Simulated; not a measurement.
## InSe [001], gamma: pulling along c

The c axis is held at a set length while the cell relaxes sideways. How do the lateral strain and the stress follow? The strained cell has c along the load; unstrained it is a = 4.0368 Å, b = 4.0368 Å, c = 24.9034 Å, α = 90.00°, β = 90.00°, γ = 120.00°, with 12 atoms.

Calculated with an electronic-structure code, PBE-D3(BJ), PAW files of the set soft_1, cutoff 600 eV, Fermi–Dirac smearing 0.02 eV, k-mesh 8×8×2, no spin polarisation, no spin-orbit coupling.

Relaxed positions at 0 %:

```csv
atom,x,y,z
In,0.0000,0.0000,0.0000
In,0.0000,0.0000,0.8878
In,0.6667,0.3333,0.3333
In,0.6667,0.3333,0.2211
In,0.3333,0.6667,0.6666
In,0.3333,0.6667,0.5545
Se,0.0000,0.0000,0.3849
Se,0.0000,0.0000,0.1697
Se,0.6667,0.3333,0.7182
Se,0.6667,0.3333,0.5030
Se,0.3333,0.6667,0.0515
Se,0.3333,0.6667,0.8363
```

| ε_c (%) | a (Å) | c (Å) | ε_a (%) | σ (GPa, tension positive) |
| --- | --- | --- | --- | --- |
| −3 | 4.0610 | 24.1563 | 0.599 | −1.06 |
| −2 | 4.0524 | 24.4053 | 0.387 | −0.67 |
| −1 | 4.0441 | 24.6544 | 0.180 | −0.32 |
| 0 | 4.0368 | 24.9034 | 0.000 | −0.01 |
| 1 | 4.0314 | 25.1525 | −0.134 | 0.28 |
| 3 | 4.0219 | 25.6505 | −0.370 | 0.74 |

**Question.** Fit both responses and give the free strain and the stress at +2 %, a row left out above.

Least squares with y = y0 + y1 ε + y2 ε² (ε in %) gives ε_a = 0.008 + (−0.1618) ε + (0.0120) ε² and σ = 0.00 + (0.300) ε + (−0.017) ε² GPa. The linear terms put the ratio of free to applied strain at −0.162 and the Young modulus at 30 GPa.

At +2 % the free strain comes out as −0.267 %. The run itself gives −0.231 %, so the estimate misses by 0.036 %, more than the largest misfit of the fitted rows (0.008 %).

The stress comes out as 0.53 GPa. The run itself gives 0.53 GPa, so the estimate misses by 0.00 GPa, a rounding's worth.

The negative ε² term means that the crystal stiffens in compression and softens in tension.

Wall times in the study that this comes from, which may hold more runs than are used here (PBE-D3(BJ), InSe, cutoff 600 eV), on shared hosts:

| run | atoms | k-mesh | hardware | runs | wall time |
| --- | --- | --- | --- | --- | --- |
| cell relaxation and bands | 12 | 8×8×2 | 4 threads of Arm Neoverse N1 | 4 | 8.3 to 24 min each |
| cell relaxation | 4 | 8×8×8 | 4 threads of Intel Xeon at 2.60GHz (Ice Lake) | 1 | 34 s |
| cell relaxation and bands | 12 | 8×8×2 | 4 threads of Intel Xeon at 2.60GHz (Ice Lake) | 3 | 4.3 to 4.4 min each |

[Logs are printed without paths, hosts, clocks, repeated set-up lines and the standing remarks that a program may print on its own settings, such as how far it seeks lower states.]
